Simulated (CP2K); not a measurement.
**Inner-shell spectrum of ethyl trifluoroacetate**

Aim: the absorption lines of gas-phase ethyl trifluoroacetate (C K edge), atom by atom, and how they depend on functional, basis and the core-level correction. Measured (electron yield versus photon energy, reported in Influence of Selective Carbon 1s Excitation on Auger–Meitner Decay in the ESCA Molecule, pmc:11057383, 2024): COO carbon 1s → π* (here C4 (bonded to C and 2 O)) at 288.3 eV and CF3 carbon 1s → π* (here C6 (bonded to C and 3 F)) at 293.3 eV.

Method: linear-response TDDFT with core-valence separation, all-electron GAPW, in CP2K 2026.2.

### 1. Starting point

Bond lengths: C1–C2 1.516 Å, C2–O3 1.433 Å, O3–C4 1.372 Å, C4–O5 1.228 Å, C4–C6 1.528 Å, C6–F7 1.364 Å, C6–F8 1.363 Å, C6–F9 1.364 Å, C1–H10 1.094 Å, C1–H11 1.095 Å, C1–H12 1.095 Å, C2–H13 1.096 Å, C2–H14 1.096 Å. Angles: C1–C2–O3 108.2°, C1–C2–H13 109.7°, C1–C2–H14 109.7°, O3–C2–H13 109.7°, O3–C2–H14 109.7°, H13–C2–H14 109.8°, C2–C1–H10 110.9°, C2–C1–H11 110.6°, C2–C1–H12 110.6°, H10–C1–H11 108.9°, H10–C1–H12 108.9°, H11–C1–H12 106.9°, C2–O3–C4 114.5°, O3–C4–O5 123.7°.

### 2. Relaxing the start structure

The start structure is a rough guess, built from the bonding pattern.

File run.inp:

```
&GLOBAL
  PROJECT mol
  RUN_TYPE GEO_OPT
  PRINT_LEVEL LOW
  PREFERRED_DIAG_LIBRARY SCALAPACK
&END GLOBAL
&MOTION
  &GEO_OPT
    OPTIMIZER BFGS
    MAX_ITER 60
    MAX_FORCE 6.0E-4
    MAX_DR 6.0E-3
    RMS_DR 3.0E-3
  &END GEO_OPT
&END MOTION
&FORCE_EVAL
  &DFT
    BASIS_SET_FILE_NAME BASIS_MOLOPT_UZH
    POTENTIAL_FILE_NAME POTENTIAL_UZH
    CHARGE 0
    &MGRID
      CUTOFF 320
      REL_CUTOFF 40
    &END MGRID
    &SCF
      EPS_SCF 1.0E-6
      MAX_SCF 60
    &END SCF
    &XC
      &XC_FUNCTIONAL PBE
      &END XC_FUNCTIONAL
    &END XC
  &END DFT
  &SUBSYS
    &CELL
      ABC 14 14 14
      PERIODIC XYZ
    &END CELL
    &TOPOLOGY
      &CENTER_COORDINATES
      &END CENTER_COORDINATES
    &END TOPOLOGY
    &COORD
      C    -2.315900    0.342700    0.161500
      C    -1.126400   -0.480600   -0.292800
      O     0.068800    0.197400    0.114300
      C     1.231900   -0.440800   -0.234100
      O     1.267900   -1.505600   -0.844500
      C     2.444800    0.357100    0.241900
      F     2.485900    1.609500   -0.297300
      F     3.632000   -0.231600   -0.076000
      F     2.455600    0.526300    1.595500
      H    -3.255400   -0.136500   -0.127700
      H    -2.303700    0.470000    1.249000
      H    -2.280600    1.345500   -0.276900
      H    -1.140700   -0.580800   -1.383800
      H    -1.164300   -1.472700    0.170700
    &END COORD
    &KIND C
      BASIS_SET TZV2P-MOLOPT-PBE-GTH-q4
      POTENTIAL GTH-PBE-q4
    &END KIND
    &KIND O
      BASIS_SET TZV2P-MOLOPT-PBE-GTH-q6
      POTENTIAL GTH-PBE-q6
    &END KIND
    &KIND F
      BASIS_SET TZV2P-MOLOPT-PBE-GTH-q7
      POTENTIAL GTH-PBE-q7
    &END KIND
    &KIND H
      BASIS_SET TZV2P-MOLOPT-PBE-GTH-q1
      POTENTIAL GTH-PBE-q1
    &END KIND
  &END SUBSYS
&END FORCE_EVAL
```

On the command line:

```console
OMP_NUM_THREADS=2 cp2k.psmp -i run.inp -o run.out
```

Numbers of over 12 decimals in the logs are rounded to 6 here.

What it wrote:

```text
 [... set-up and first SCF ...]
    17 DIIS/Diag.  0.17E-05    1.8     0.00000076      -130.5114227071 -6.85E-12
  *** SCF run converged in    17 steps ***
  Electronic density on regular grids:        -53.9999997765        0.0000002235
  Core density on regular grids:               53.9999999978       -0.0000000022
  Total charge density on r-space grids:        0.0000002213
  Total charge density g-space grids:           0.0000002213
  Overlap energy of the core charge distribution:               1.72148e-06
[...]
Total charge density on r-space grids:        0.0000014535
  Total charge density g-space grids:           0.0000014535
  Overlap energy of the core charge distribution:               1.7369e-06
  Self energy of the core charge distribution:               -336.501555
  Core Hamiltonian energy:                                     97.049901
  Hartree energy:                                             138.628656
  Exchange-correlation energy:                                -29.693685
  Total energy:                                              -130.516681
 ENERGY| Total FORCE_EVAL ( QS ) energy [hartree]           -130.516681
```

Elapsed: 9.7 min, on 2 threads of Arm Neoverse V1, shared host; peak memory 1.6 GiB; 16 min of CPU time.

The optimisation converged. Bond lengths (Å): C1–C2 1.511, C2–O3 1.475, O3–C4 1.349, C4–O5 1.215, C4–C6 1.559, C6–F7 1.369, C6–F8 1.351, C6–F9 1.365, C–H 1.097 to 1.099.

### 3. C K edge, PBEh(45%), aug-cc-pVDZ

One atom of each bonding pattern is excited: C1 (bonded to C and 3 H), C2 (bonded to C, O and 2 H), C4 (bonded to C and 2 O) and C6 (bonded to C and 3 F).

File run.inp:

```
&GLOBAL
  PROJECT mol
  RUN_TYPE ENERGY
  PRINT_LEVEL LOW
  PREFERRED_DIAG_LIBRARY SCALAPACK
&END GLOBAL
&FORCE_EVAL
  &DFT
    BASIS_SET_FILE_NAME EMSL_BASIS_SETS
    POTENTIAL_FILE_NAME POTENTIAL
    AUTO_BASIS RI_XAS MEDIUM
    CHARGE 0
    &MGRID
      CUTOFF 300
      REL_CUTOFF 50
      NGRIDS 5
    &END MGRID
    &QS
      METHOD GAPW
    &END QS
    &POISSON
      PERIODIC NONE
      PSOLVER WAVELET
    &END POISSON
    &SCF
      SCF_GUESS ATOMIC
      EPS_SCF 1.0E-07
      MAX_SCF 60
    &END SCF
    &XC
      &XC_FUNCTIONAL
        &HYB_GGA_XC_PBEH
          _BETA 0.45
        &END HYB_GGA_XC_PBEH
      &END XC_FUNCTIONAL
      &HF
        FRACTION 0.45
        &MEMORY
          MAX_MEMORY 3600
        &END MEMORY
      &END HF
    &END XC
    &XAS_TDP
      &DONOR_STATES
        DEFINE_EXCITED BY_INDEX
        ATOM_LIST 1 2 4 6
        STATE_TYPES 1s 1s 1s 1s
        N_SEARCH 9
        LOCALIZE
      &END DONOR_STATES
      TAMM_DANCOFF T
      N_EXCITED 30
      GRID C 150 200
      &KERNEL
        RI_REGION 3
        &XC_FUNCTIONAL
          &HYB_GGA_XC_PBEH
            _BETA 0.45
          &END HYB_GGA_XC_PBEH
        &END XC_FUNCTIONAL
        &EXACT_EXCHANGE
          FRACTION 0.45
        &END EXACT_EXCHANGE
      &END KERNEL
    &END XAS_TDP
    &LOCALIZE
    &END LOCALIZE
  &END DFT
  &SUBSYS
    &CELL
      ABC 15 15 15
      PERIODIC NONE
    &END CELL
    &TOPOLOGY
      &CENTER_COORDINATES
      &END CENTER_COORDINATES
    &END TOPOLOGY
    &COORD
      C    -2.312911    0.367157    0.183847
      C    -1.151063   -0.475619   -0.289342
      O     0.097144    0.205102    0.104404
      C     1.220944   -0.452847   -0.247551
      O     1.307094   -1.509647   -0.840719
      C     2.457845    0.364123    0.236358
      F     2.448269    1.614050   -0.321869
      F     3.617401   -0.242073   -0.101509
      F     2.446165    0.485291    1.596196
      H    -3.251194   -0.124707   -0.108225
      H    -2.310174    0.476485    1.275461
      H    -2.294821    1.365347   -0.271045
      H    -1.133221   -0.597289   -1.380368
      H    -1.141478   -1.475374    0.164362
    &END COORD
    &KIND C
      BASIS_SET aug-cc-pVDZ
      POTENTIAL ALL
    &END KIND
    &KIND O
      BASIS_SET aug-cc-pVDZ
      POTENTIAL ALL
    &END KIND
    &KIND F
      BASIS_SET aug-cc-pVDZ
      POTENTIAL ALL
    &END KIND
    &KIND H
      BASIS_SET aug-cc-pVDZ
      POTENTIAL ALL
    &END KIND
  &END SUBSYS
&END FORCE_EVAL
```

What it wrote:

```text
[banner, memory and clock lines left out]
 [... set-up lines ...]
 [... banner ...]
 TOTAL NUMBERS AND MAXIMUM NUMBERS
  Total number of            - Atomic kinds:                                   4
                             - Atoms:                                         14
                             - Shell sets:                                    97
                             - Shells:                                       106
                             - Primitive Cartesian functions:                188
                             - Cartesian basis functions:                    270
                             - Spherical basis functions:                    252
  Maximum angular momentum of the orbital basis functions:                     2
 SCF PARAMETERS         Density guess:                                    ATOMIC
                        max_scf:                                              60
                        max_scf_history:                                       0
                        max_diis:                                              4
                        eps_scf:                                        1.00E-07
                        eps_scf_history:                                0.00E+00
                        eps_diis:                                       1.00E-01
                        eps_eigval:                                     1.00E-05
                        level_shift [a.u.]:                             0.000000
                        Mixing method:                           DIRECT_P_MIXING
                        No outer SCF
 Extrapolation method: initial_guess
 Number of electrons:                                                         72
 Number of occupied orbitals:                                                 36
 Number of molecular orbitals:                                                36
 Number of orbital functions:                                                252
 Number of independent orbital functions:                                    252
 SCF WAVEFUNCTION OPTIMIZATION
  Step     Update method      Time    Convergence         Total energy    Change
     1 P_Mix/Diag. 0.40E+00   35.3     0.48949644      -606.7475774785 -6.07E+02
     2 P_Mix/Diag. 0.40E+00    6.3     0.29869845      -605.7518491530  9.96E-01
     3 P_Mix/Diag. 0.40E+00    6.2     0.18372578      -605.3127670600  4.39E-01
     4 P_Mix/Diag. 0.40E+00    6.1     0.11556942      -605.1098442619  2.03E-01
     5 P_Mix/Diag. 0.40E+00    6.1     0.07928921      -605.0105811339  9.93E-02
     6 DIIS/Diag.  0.42E-02    6.1     0.08013912      -604.9593898498  5.12E-02
     7 DIIS/Diag.  0.16E-02    6.2     0.00201725      -604.8951653940  6.42E-02
     8 DIIS/Diag.  0.10E-02    6.1     0.00075285      -604.8951728634 -7.47E-06
     9 DIIS/Diag.  0.82E-03    6.0     0.00066880      -604.8951741624 -1.30E-06
    10 DIIS/Diag.  0.40E-03    6.1     0.00017411      -604.8951751228 -9.60E-07
    11 DIIS/Diag.  0.67E-04    6.2     0.00003801      -604.8951752143 -9.15E-08
    12 DIIS/Diag.  0.31E-04    6.0     0.00000750      -604.8951752190 -4.71E-09
    13 DIIS/Diag.  0.67E-05    6.0     0.00000291      -604.8951752198 -7.89E-10
    14 DIIS/Diag.  0.37E-05    6.3     0.00000187      -604.8951752198 -5.04E-11
    15 DIIS/Diag.  0.28E-05    6.7     0.00000089      -604.8951752198 -8.19E-12
    16 DIIS/Diag.  0.75E-06    6.7     0.00000034      -604.8951752198 -3.07E-12
    17 DIIS/Diag.  0.26E-06    6.3     0.00000008      -604.8951752198 -4.55E-13
  *** SCF run converged in    17 steps ***
  Electronic density on regular grids:        -51.6350396589       20.3649603411
  Core density on regular grids:               72.0000000000        0.0000000000
  Hard and soft densities (Lebedev):         -283.6565070890     -263.2915499097
  Total Rho_soft + Rho1_hard - Rho1_soft      -71.9999968381
  Total charge density (r-space):               0.0000031619
  Total Rho_soft + Rho0_soft (g-space):         0.0000027998
  Overlap energy of the core charge distribution:               5.45228e-06
  Self energy of the core charge distribution:               -583.013766
  Core Hamiltonian energy:                                    -54.384116
  Hartree energy:                                             152.198676
  Exchange-correlation energy:                                -15.674239
  Hartree-Fock Exchange energy:                               -31.068476
  GAPW| Exc from hard and soft atomic rho1:                   -24.712091
  GAPW| local Eh = 1 center integrals:                        -48.241169
  Total energy:                                              -604.895175
  !===========================================================================!
  !                              XAS TDP                                      !
  !    Starting TDDFPT driven X-rays absorption spectroscopy calculations     !
  !===========================================================================!
  # Create and initialize the XAS_TDP environment
 LOCALIZE| The spread relative to a set of orbitals is computed
 LOCALIZE| Orbitals to be localized: Those with index between          1 and        9
 LOCALIZE| Spread defined by the Berry phase operator
 LOCALIZE| Optimal unitary transformation generated by Jacobi algorithm
  XAS_TDP| Reference calculation: Restricted Closed-Shell Kohn-Sham
  XAS_TDP| Tamm-Dancoff Approximation (TDA): On
  XAS_TDP| Transition Dipole Representation: VELOCITY
  XAS_TDP| EPS_PGF_XAS: 1.0E-05 (= EPS_PGF_ORB)
  XAS_TDP| EPS_FILTER: 1.0E-10
  XAS_TDP| Radial Grid(s) Info: Kind,  na,  nr
                                   C, 150, 200
  XAS_TDP| RI Region's Radius:  3.00 Ang
  XAS_TDP| XC Kernel Functional(s) used for the kernel:
 [... set-up lines ...]
  XAS_TDP| Exact Exchange Kernel: Yes
  EXACT_EXCHANGE| Scale: 0.450
  EXACT_EXCHANGE| Potential : Coulomb
  EXACT_EXCHANGE| EPS_SCREENING: 1.0E-08
  XAS_TDP| Overlap matrix occupation:  1.00
  # Localizing core orbitals for better identification
    Spread Functional     sum_in -w_i ln(|z_in|^2)    sum_in w_i(1-|z_in|^2)
                          sum_in w_i(1-|z_in|^2)/n
    Initial Spread (Berry) :                 2.1517467048        2.1329684473
                                             0.2369964941
    Localization by iterative Jacobi rotation
    Localization  for spin   1 converged in      2 iterations
    Spread Functional     sum_in -w_i ln(|z_in|^2)    sum_in w_i(1-|z_in|^2)
                          sum_in w_i(1-|z_in|^2)/n
    Total Spread (Berry) :                   0.6258403491        0.6254338325
                                             0.0694926481
  # Diagonalize localized MOs wrt the KS matrix in the subspace of each excited
    atom for better donor state identification.
  # Assign the relevant subset of the    9  lowest energy MOs to excited atoms
                    Associated    Associated        Distance to   MO spread (Ang^2)
  Spin  MO index    atom index     atom kind    MO center (Ang)   -w_i ln(|z_ij|^2)
     1         6             6             C          1.457E-04           2.751E-02
     1         7             4             C          8.160E-05           2.755E-02
     1         8             2             C          1.082E-04           2.755E-02
     1         9             1             C          6.230E-06           2.757E-02
  # Integrating the xc kernel on the atomic grids ...
      Excited atom, natoms in RI_REGION:
                 1                    8
                 2                   10
                 4                   10
                 6                    7
  # Computing the RI 3-center Coulomb integrals ...
  # Computing the RI 3-center Exchange integrals for batch    1(/   2) of 2 atoms of kind: C
  # Start of calculations for donor state of type 1s for atom   2 of kind C
    The following localized MO(s) have been associated with the donor state(s)
    based on the overlap with the components of a minimal STO basis:
                                             Spin   MO index     overlap(sum)
                                                1          8          0.99221
    The next best overlap for spin 1 is 0.00000 for MO with index    1
    Mulliken population analysis retricted to the associated MO(s) yields:
                                                  Spin  MO index     charge
                                                     1         8      0.992
    Calculations done:
    First singlet XAS excitation energy (eV):                285.019691
  # Start of calculations for donor state of type 1s for atom   4 of kind C
    The following localized MO(s) have been associated with the donor state(s)
    based on the overlap with the components of a minimal STO basis:
                                             Spin   MO index     overlap(sum)
                                                1          7          1.00003
    The next best overlap for spin 1 is 0.00000 for MO with index    1
    Mulliken population analysis retricted to the associated MO(s) yields:
                                                  Spin  MO index     charge
                                                     1         7      1.001
    Calculations done:
    First singlet XAS excitation energy (eV):                283.489690
  # Computing the RI 3-center Exchange integrals for batch    2(/   2) of 2 atoms of kind: C
  # Start of calculations for donor state of type 1s for atom   1 of kind C
    The following localized MO(s) have been associated with the donor state(s)
    based on the overlap with the components of a minimal STO basis:
                                             Spin   MO index     overlap(sum)
                                                1          9          0.99045
    The next best overlap for spin 1 is 0.00000 for MO with index    1
    Mulliken population analysis retricted to the associated MO(s) yields:
                                                  Spin  MO index     charge
                                                     1         9      0.990
    Calculations done:
    First singlet XAS excitation energy (eV):                283.937209
  # Start of calculations for donor state of type 1s for atom   6 of kind C
    The following localized MO(s) have been associated with the donor state(s)
    based on the overlap with the components of a minimal STO basis:
                                             Spin   MO index     overlap(sum)
                                                1          6          0.99802
    The next best overlap for spin 1 is 0.00000 for MO with index    1
    Mulliken population analysis retricted to the associated MO(s) yields:
                                                  Spin  MO index     charge
                                                     1         6      0.998
    Calculations done:
    First singlet XAS excitation energy (eV):                288.890326
  !===========================================================================!
  !     End of TDDFPT driven X-rays absorption spectroscopy calculations      !
  !===========================================================================!
 ENERGY| Total FORCE_EVAL ( QS ) energy [hartree]           -604.895175
```

It took 2.7 min on 2 threads; peak memory 3.6 GiB; 4.8 min of CPU time.

252 basis functions. The leading line of an atom is its first one with 35 % of the strongest within 2.5 eV of its lowest line over the strength cut. The first lines with a strength over 0.0015, states within 0.01 eV together:

```csv
atom,energy (eV),states,"strength, one atom"
C1 (bonded to C and 3 H),283.94,1,0.0064
,284.73,1,0.0223
,284.76,1,0.0206
,285.16,1,0.0019
,286.03,1,0.0054
,286.27,1,0.0053
,287.14,2,0.0183
"C2 (bonded to C, O and 2 H)",285.02,1,0.0617
,285.87,1,0.0078
,286.50,1,0.0249
,287.36,1,0.0018
,288.00,1,0.0059
,288.20,1,0.0057
,288.35,1,0.0072
C4 (bonded to C and 2 O),283.49,1,0.0718
,289.03,1,0.0016
,289.74,1,0.0105
,290.02,1,0.0015
,290.06,1,0.0016
,290.28,1,0.0068
,290.67,1,0.0098
C6 (bonded to C and 3 F),288.89,1,0.0395
,290.25,1,0.0861
,291.67,1,0.0528
,292.55,1,0.0604
,292.77,1,0.0061
,293.06,1,0.0115
,293.38,1,0.0132
```

On this uncorrected scale the thresholds (GW2X ionisation energy less its shift, from the run below) lie at C1 286.3, C2 288.2, C4 290.9 and C6 293.8 eV; lines above them are discretised continuum.

Broadened with Gaussians of full width 0.5 eV, alike atoms added (oscillator strength per eV; rows of zeros left out):

```csv
E (eV),sum,C1,C2,C4
283.00,0.010,0.000,0.000,0.010
283.25,0.071,0.000,0.000,0.071
283.50,0.136,0.001,0.000,0.134
283.75,0.072,0.008,0.000,0.064
284.00,0.020,0.012,0.000,0.008
284.25,0.010,0.010,0.000,0.000
284.50,0.048,0.042,0.006,0.000
284.75,0.133,0.081,0.052,0.000
285.00,0.158,0.042,0.115,0.000
285.25,0.075,0.009,0.066,0.000
285.50,0.017,0.003,0.013,0.000
285.75,0.020,0.006,0.013,0.000
286.00,0.030,0.015,0.015,0.000
286.25,0.042,0.016,0.026,0.000
286.50,0.055,0.008,0.047,0.000
286.75,0.035,0.010,0.024,0.000
287.00,0.041,0.037,0.005,0.000
287.25,0.059,0.055,0.004,0.000
287.50,0.041,0.037,0.004,0.000
287.75,0.042,0.034,0.008,0.000
288.00,0.059,0.037,0.021,0.000
288.25,0.055,0.024,0.030,0.000
288.50,0.063,0.020,0.030,0.000
288.75,0.130,0.025,0.044,0.001
289.00,0.133,0.017,0.049,0.003
289.25,0.053,0.006,0.027,0.003
289.50,0.030,0.003,0.014,0.011
289.75,0.042,0.002,0.006,0.023
290.00,0.109,0.001,0.004,0.020
290.25,0.191,0.001,0.009,0.020
290.50,0.122,0.002,0.018,0.022
```

(Continued in part 2 of 3.)

[Banner, clock and machine lines of the logs are left out without a mark of their own.]

[Logs are printed without paths, hosts, clocks, repeated set-up lines and the standing remarks that a program may print on its own settings, such as how far it seeks lower states.]

[Hosts, paths, dates, database ids (printed as entryN), source tags and the programs' standing remarks are cut or masked in the printed files.]
